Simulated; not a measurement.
**V_Cl in AcClO (P4/nmm): charge-transition levels and formation energies**

Wanted: the transition levels of a vacancy in AcClO (P4/nmm), from a cell of 48 host atoms with 1 Cl taken out.

Calculated with an electronic-structure code; place-levels on PBEsol runs: charge-transition levels and formation energies with image-charge correction and potential alignment at the atomic sites; PAW set dft+soft_1.

**1. The starting structure**

The cell holds 47 atoms: 16 Ac, 15 Cl and 16 O. Its edges and angles: a = 8.418 Å, b = 8.418 Å, c = 14.076 Å, α = 90.0°, β = 90.0°, γ = 90.0°. It derives from AcClO (space group P4/nmm). Nearest the centre at fractional (0.250, 0.500, 0.316): Ac14 at 3.18 Å, Ac1 at 3.26 Å, Ac13 at 3.26 Å, Ac24 at 3.26 Å, Ac36 at 3.26 Å, O22 at 3.34 Å, O12 at 3.34 Å, O23 at 3.34 Å.

Coordinates:

```xyz
47
Lattice="8.4178 0.0000 0.0000 0.0000 8.4178 0.0000 0.0000 0.0000 14.0759" Properties=species:S:1:pos:R:3 pbc="T T T"
Ac    0.0000    2.1044    5.7742
Ac    2.1044    0.0000    1.2638
Cl    2.1044    0.0000    4.4442
Cl    0.0000    2.1044    2.5938
O     0.0000    0.0000    0.0000
O     2.1044    2.1044    0.0000
Ac    0.0000    2.1044   12.8121
Ac    2.1044    0.0000    8.3017
Cl    2.1044    0.0000   11.4822
Cl    0.0000    2.1044    9.6317
O     0.0000    0.0000    7.0380
O     2.1044    2.1044    7.0380
Ac    0.0000    6.3133    5.7742
Ac    2.1044    4.2089    1.2638
Cl    0.0000    6.3133    2.5938
O     0.0000    4.2089    0.0000
O     2.1044    6.3133    0.0000
Ac    0.0000    6.3133   12.8121
Ac    2.1044    4.2089    8.3017
Cl    2.1044    4.2089   11.4822
Cl    0.0000    6.3133    9.6317
O     0.0000    4.2089    7.0380
O     2.1044    6.3133    7.0380
Ac    4.2089    2.1044    5.7742
Ac    6.3133    0.0000    1.2638
Cl    6.3133    0.0000    4.4442
Cl    4.2089    2.1044    2.5938
O     4.2089    0.0000    0.0000
O     6.3133    2.1044    0.0000
Ac    4.2089    2.1044   12.8121
Ac    6.3133    0.0000    8.3017
Cl    6.3133    0.0000   11.4822
Cl    4.2089    2.1044    9.6317
O     4.2089    0.0000    7.0380
O     6.3133    2.1044    7.0380
Ac    4.2089    6.3133    5.7742
Ac    6.3133    4.2089    1.2638
Cl    6.3133    4.2089    4.4442
Cl    4.2089    6.3133    2.5938
O     4.2089    4.2089    0.0000
O     6.3133    6.3133    0.0000
Ac    4.2089    6.3133   12.8121
Ac    6.3133    4.2089    8.3017
Cl    6.3133    4.2089   11.4822
Cl    4.2089    6.3133    9.6317
O     4.2089    4.2089    7.0380
O     6.3133    6.3133    7.0380
```

The host's dielectric constants go in as inputs: (4.22, 4.22, 4.09) for the electrons alone, (15.22, 15.22, 10.58) with the ions, from a response run on this crystal (DFPT, PBEsol) at that run's own cell.

The cell's shortest repeat is 8.4 Å.

**2. Charge states**

A transition level is the Fermi level at which two charge states cost the same, so each charge needs its own total energy, at its own relaxed structure.

Each atom starts 0.05 Å or so off its site in a random direction: a symmetric start keeps its symmetry, and would miss off-centre moves and Jahn–Teller distortions. Forces are taken at one point at (¼, ¼, ¼). The cell holds 1 electron more than the neutral one, with a uniform background that keeps it neutral on the whole.

One of the inputs; charge, spin and start change from state to state.

qm1.relax/input.yaml reads:

```yaml
crystal:
  lattice:
    - [4.20889852, 0.0, 0.0]
    - [0.0, 4.20889852, 0.0]
    - [0.0, 0.0, 7.03795424]
  atoms:
    - { symbol: Ac, position: [0.0, 0.5, 0.820434] }
    - { symbol: Ac, position: [0.5, 0.0, 0.179566] }
    - { symbol: Cl, position: [0.5, 0.0, 0.631462] }
    - { symbol: Cl, position: [0.0, 0.5, 0.368538] }
    - { symbol: O, position: [0.0, 0.0, 0.0] }
    - { symbol: O, position: [0.5, 0.5, 0.0] }
  supercell: [2, 2, 2]
  defects: [{ vacancy: 14 }]
total_charge: -1
basis:
  ecutwfc: 420
  xc_grid: 2
hamiltonian:
  xc: pbesol
  pseudopotentials:
    kind: paw
    paw: { Cl: "soft_1/Cl.paw", O: "soft_1/O.paw" }
    xc_functional: pbe
kpoints:
  mp_grid: { grid: [1, 1, 1], shift: [0.25, 0.25, 0.25] }
scf:
  occupations: { method: fixed }
  max_iter: 80
output:
  forces: true
  charged_corrections:
    epsilon: [4.22, 4.22, 4.09]
    static_epsilon: [15.22, 15.22, 10.58]
    defect_position: [0.25, 0.5, 0.315731]
relax:
  f_tol: 0.02
  max_steps: 60
  random_displacement: { amplitude: 0.05, seed: 9570 }
checkpoint:
  write: "../qm1.relax.run"
  compress: false
  write_wavefunctions: true
  write_every: 100000
```

Launch:

```console
$ dft run input.yaml --threads 4 --pin off --max-ram 17899MiB --backend cpu --events-out ev --progress --plain --runs-dir out
```

The run of this state that the levels use, under PBEsol:

qm1.semi/input.yaml reads:

```yaml
crystal:
  checkpoint: "../qm1.relax.run"
  host: checkpoint
total_charge: -1
basis:
  ecutwfc: 420
  xc_grid: 2
hamiltonian:
  xc: pbesol
  pseudopotentials:
    kind: paw
    paw: { Cl: "soft_1/Cl.paw", O: "soft_1/O.paw" }
    xc_functional: pbe
kpoints:
  mp_grid: { grid: [1, 1, 1], shift: [0.25, 0.25, 0.25] }
scf:
  occupations: { method: fixed }
  max_iter: 80
output:
  forces: true
  charged_corrections:
    epsilon: [4.22, 4.22, 4.09]
    static_epsilon: [15.22, 15.22, 10.58]
    defect_position: [0.25, 0.5, 0.315731]
  eigenvalues: true
  eigenstates: { localisation: true }
  populations: true
checkpoint:
  read: "../qm1.relax.run"
  write: "../qm1.semi.run"
  compress: false
  write_wavefunctions: false
  write_every: 100000
```

Relaxations under PBEsol at one point at (¼, ¼, ¼); times on 4 threads of Arm Neoverse V1, shared host:

| charge | moment (μB) | occupations | outcome | steps | largest displacement against the far atoms (Å) | time |
| --- | --- | --- | --- | --- | --- | --- |
| −1 | 0 | fixed | converged | 7 | 0.10 | 2.5 min |
| 0 | 1 | fixed | converged | 5 | 0.04 | 3.7 min |
| +1 | 0 | fixed | converged | 6 | 0.19 | 2.3 min |

Single points under PBEsol at one point at (¼, ¼, ¼); times on 4 threads of Arm Neoverse V1, shared host:

| charge | moment (μB) | occupations | outcome | time |
| --- | --- | --- | --- | --- |
| −1 | 0 | fixed | converged | 23 s |
| 0 | 1 | fixed | converged | 77 s |
| +1 | 0 | fixed | converged | 34 s |

Distances (Å) from the ideal centre to the nearest atoms after relaxation with PBEsol:

| charge | moment (μB) | 1. | 2. | 3. | 4. | 5. | 6. |
| --- | --- | --- | --- | --- | --- | --- | --- |
| −1 | 0 | Ac 3.08 | Ac 3.19 | Ac 3.20 | Ac 3.20 | Ac 3.21 | O 3.36 |
| 0 | 1 | Ac 3.16 | Ac 3.25 | Ac 3.26 | Ac 3.26 | Ac 3.26 | O 3.33 |
| +1 | 0 | O 3.28 | O 3.28 | Ac 3.28 | O 3.28 | O 3.28 | Cl 3.32 |

**3. Levels against the band edges, PBEsol**

A charged cell interacts with its images and the background, and its potential has another zero than the host's. place-levels removes the first by a point-charge model, screened by the static dielectric constant since the ions have relaxed around the charge, and the second by comparing potentials at atoms far from the defect.

The host is a run of the defect-free crystal in the same cutoffs, grids and k-points, so that basis and sampling errors cancel in part in the differences. The host is run in a cell of 6 atoms on a matching mesh. Its band edges are searched through the zone by a band path, so the gap is smaller than, or equal to, that on the mesh. Chemical potentials are energies per atom of Cl (Cl2 molecule), run with the same functional and cutoff.

levels.semi.yaml reads:

```yaml
host:
  run: host.semi.run
states: [qm1.semi.run, q0_M1.semi.run, qp1.semi.run]
geometry_from:
  qm1.semi.run: qm1.relax.run
  q0_M1.semi.run: q0_M1.relax.run
  qp1.semi.run: qp1.relax.run
  host.semi.run: host.relax.run
chemical_potentials:
  Cl:
    energy: -1060.712045
    dataset: "<sha256 of the dataset>"
```

Launch:

```console
$ dft place-levels levels.semi.yaml -- --threads 4 --pin off --max-ram 17899MiB
```

Numbers of over 12 decimals in the logs are rounded to 6 here.

Output:

```text
[... repeated set-up lines and file paths are left out, and long positions are rounded to six places ...]
(+1/0) 3.448 eV above the valence edge, 0.723 eV under the conduction edge
(0/-1) 4.284 eV above the valence edge (+4.318 eV without the band-filling correction), in the conduction band
formation energy of charge +1: +0.991 eV with the Fermi level at the valence edge
formation energy of charge 0: +4.439 eV with the Fermi level at the valence edge
formation energy of charge -1: +8.723 eV with the Fermi level at the valence edge
  edges by pbesol, gap 4.171 eV; the host is sampled to repeats of 11.90 Å
  the defect's cells are sampled to repeats of 11.90 Å, like sampling
  charge +1: -278740.5563 eV with its correction of -0.115 eV, at epsilon [15.22, 15.22, 10.58], aligned at sites: -0.2364 eV, mean over 33 atomic sites at or beyond 4.21 Å from the defect at [0.2500, 0.5000, 0.3157], with -0.005556 for the charge's moments [...]
  charge 0: +0.000 eV for its dipole among its images, +0.000 omitted
  charge -1: -278713.9977 eV with its correction of +0.368 eV, at epsilon [15.22, 15.22, 10.58], aligned at sites: -0.2462 eV, mean over 33 atomic sites at or beyond 4.21 Å from the defect at [0.2500, 0.5000, 0.3157], with -0.055339 for the charge's moments [...]
  of states[2] (qp1.semi.run): how wide its charge is, is not read beside other atoms or cores, and a band state would take no correction. [...]
  of states[1] (q0_M1.semi.run): stability_check_not_made
  of states[0] (qm1.semi.run): how wide its charge is, is not read beside other atoms or cores, and a band state would take no correction. [...]
```

Run time: 0.19 s. Hardware: 4 threads of Arm Neoverse V1, shared host.

Levels between the charges placed, in eV above the valence top:

|  | gap (eV) | (+1/0) | (0/−1) |
| --- | --- | --- | --- |
| PBEsol | 4.17 | 3.45 | 4.28 |

Corrections by state:

| charge | moment (μB) | image terms and alignment (eV) | band filling (eV) | ε used | over the lowest of its charge, as the program ranks them, band filling apart (eV) |
| --- | --- | --- | --- | --- | --- |
| +1 | 0.0 | -0.115 | - | principal values (10.58, 15.22, 15.22) | 0.000 |
| 0 | 1.0 | 0.000 | - | - | 0.000 |
| −1 | 0.0 | 0.368 | -0.034 | principal values (10.58, 15.22, 15.22) | 0.000 |

From the program's caveats on the states, each cut to its opening words:

- charge +1, −1: how wide its charge is, is not read beside other atoms or cores, and a band state would take no correction
- charge +1: its displacements don't fall off away from the defect: farther atoms stand 0.033 Å off the host's places
- charge 0 (1 μB): flagged: stability check not made
- charge −1: a band-filling correction moves a carrier to the host's band edge, which changes its energy by -0.034 eV
- charge −1: the far atoms show a dipole or second moment of the defect's charge, for which the correction takes or leaves out 0.055 eV: further moments aren't read, and [...]
- charge −1: its displacements don't fall off away from the defect: farther atoms stand 0.029 Å off the host's places

Chemical potentials of the elements' reference phases, run alike. Formation energies (elemental references), with the Fermi level at the valence top and at the conduction bottom (gap 4.17 eV):

| charge | at valence top (eV) | at conduction bottom (eV) | correction included (eV) |
| --- | --- | --- | --- |
| +1 | 0.99 | 5.16 | -0.12 |
| 0 | 4.44 | 4.44 | 0.00 |
| −1 | 8.72 | 4.55 | 0.33 |

```csv
Fermi level (eV),lowest formation energy (eV)
0.00,0.99
0.38,1.37
0.76,1.75
1.14,2.13
1.52,2.51
1.89,2.88
2.28,3.27
2.66,3.65
3.03,4.02
3.41,4.40
3.79,4.44
4.17,4.44
```

Transition levels lie at 3.45 eV (+1/0) above the valence top.

**4. A changed set-up**

The levels are placed again with one choice changed, to see how much they rest on it.

levels.semi.try.yaml is levels.semi.yaml with these lines changed:

```diff
+epsilon: 500.0
+static_epsilon: 500.0
```

Launch:

```console
$ dft place-levels levels.semi.try.yaml -- --threads 4 --pin off --max-ram 17899MiB
```

Output:

```text
(+1/0) 3.505 eV above the valence edge, 0.666 eV under the conduction edge
(0/-1) 4.197 eV above the valence edge, in the conduction band
formation energy of charge +1: +0.933 eV with the Fermi level at the valence edge
formation energy of charge 0: +4.439 eV with the Fermi level at the valence edge
formation energy of charge -1: +8.636 eV with the Fermi level at the valence edge
  edges by pbesol, gap 4.171 eV; the host is sampled to repeats of 11.90 Å
[... the lines on each state left out ...]
```

The job ended after 0.18 s (4 threads of Arm Neoverse V1, shared host).

The change: a very large dielectric constant, which removes the point-charge term and changes the alignment.

Levels in eV above the valence top; the changed ones are not the defect's:

|  | gap (eV) | (+1/0) | (0/−1) |
| --- | --- | --- | --- |
| changed | 4.17 | 3.51 | 4.20 |
| as set up | 4.17 | 3.45 | 4.28 |

The largest shift is 0.09 eV, band-filling terms included.

**5. Placing the levels, HSE06**

Exact exchange opens the gap and lessens the self-interaction that spreads bound carriers; this run is a single point, since a relaxation would cost many times more.

qm1.hyb/input.yaml, as its differences from qm1.semi/input.yaml of step 2:

```diff
@@ -8,3 +8,3 @@
 hamiltonian:
-  xc: pbesol
+  xc: hse06
   pseudopotentials:
@@ -12,3 +12,2 @@
     paw: { Cl: "soft_1/Cl.paw", O: "soft_1/O.paw" }
-    xc_functional: pbe
 kpoints:
@@ -29,3 +28,3 @@
   read: "../qm1.relax.run"
-  write: "../qm1.semi.run"
+  write: "../qm1.hyb.run"
   compress: false
```

Elapsed: 18 min, on 4 threads; peak memory 7.5 GiB.

levels.hyb.yaml reads:

```yaml
host:
  run: host.hyb.run
  levels_from: { run: edges.hyb.run }
states: [qm1.hyb.run, q0_M1.hyb.run, qp1.hyb.run]
geometry_from:
  qm1.hyb.run: qm1.relax.run
  q0_M1.hyb.run: q0_M1.relax.run
  qp1.hyb.run: qp1.relax.run
  host.hyb.run: host.relax.run
chemical_potentials:
  Cl:
    energy: -1080.061847
    dataset: "<sha256 of the dataset>"
```

Launch:

```console
$ dft place-levels levels.hyb.yaml -- --threads 4 --pin off --max-ram 17899MiB
```

Output:

```text
Error: host: (host) mesh that the exchange of the run that gives the edges (the host's, or that of levels_from where one is named) is summed over does not fold onto the defect's, so that its edges are of another exchange supercell than the defect's energies [...]
```

Wall time 0.19 s (4 threads).

The program refused the input before any cycle.

The program's message: “Error: host: (host) mesh that the exchange of the run that gives the edges (the host's, or that of levels_from where one is named) is summed over does not fold onto the defect's, so that its edges are …”

**6. Outcome**

| Property | Result |
| --- | --- |
| gap of the host | 4.17 eV (PBEsol) |
| level (plus 1/0) | 3.45 eV above the valence top |
| level (0/minus 1) | 4.28 eV above the valence top, past the conduction bottom (4.32 eV above the valence top without the band-filling term) |
| lowest of the charges placed, just above the valence top (0.02 eV) | +1 |
| lowest of the charges placed, just below the conduction bottom (0.02 eV) | 0 |
| lowest formation energy at mid-gap of the charges run, elemental references | 3.08 eV |

**Reading.** Of the charges placed (−1, 0 and +1), the lowest changes at 3.45 eV (+1/0) above the valence top, in a gap of 4.17 eV. Charges above +1 were not placed, so these runs say nothing of levels that involve them. States placed: +1 at 0 μB; 0 at 1 μB; −1 at 0 μB. Other spin states or structures, where not listed, weren't placed. The program finds carriers beyond a band edge of the host and adds a band-filling term at charge −1 (-0.03 eV); steps to such a charge show no bound level, and a defect level inside a band would be read the same way. Charge −1 ran without spin polarisation alone, with filled and empty levels under 1 eV apart; a triplet, if lower, would move its levels. Limits: one k-point off the zone centre stands for the whole zone; the images are only 8.4 Å apart; PBEsol makes the gap too small and tends to spread out bound carriers; where a gas molecule sets a chemical potential or the host's formation energy, its binding is uncorrected; spin–orbit coupling, which can matter with heavy atoms, is left out.

[Logs are printed without paths, hosts, clocks, repeated set-up lines and the standing remarks that a program may print on its own settings, such as how far it seeks lower states.]

[Hosts, paths, dates, database ids (printed as entryN), source tags and the programs' standing remarks are cut or masked in the printed files.]

[Where a table of states has a column of steps, it counts the stored structures, which are thinned; the runs took as many ionic steps or more.]

[A defect's name tells the site on which it was built; relaxed atoms can leave that site.]

[For some hosts the program warned that the k-mesh of the response run may be too coarse for force constants and the static dielectric constant; such warnings are not shown here.]
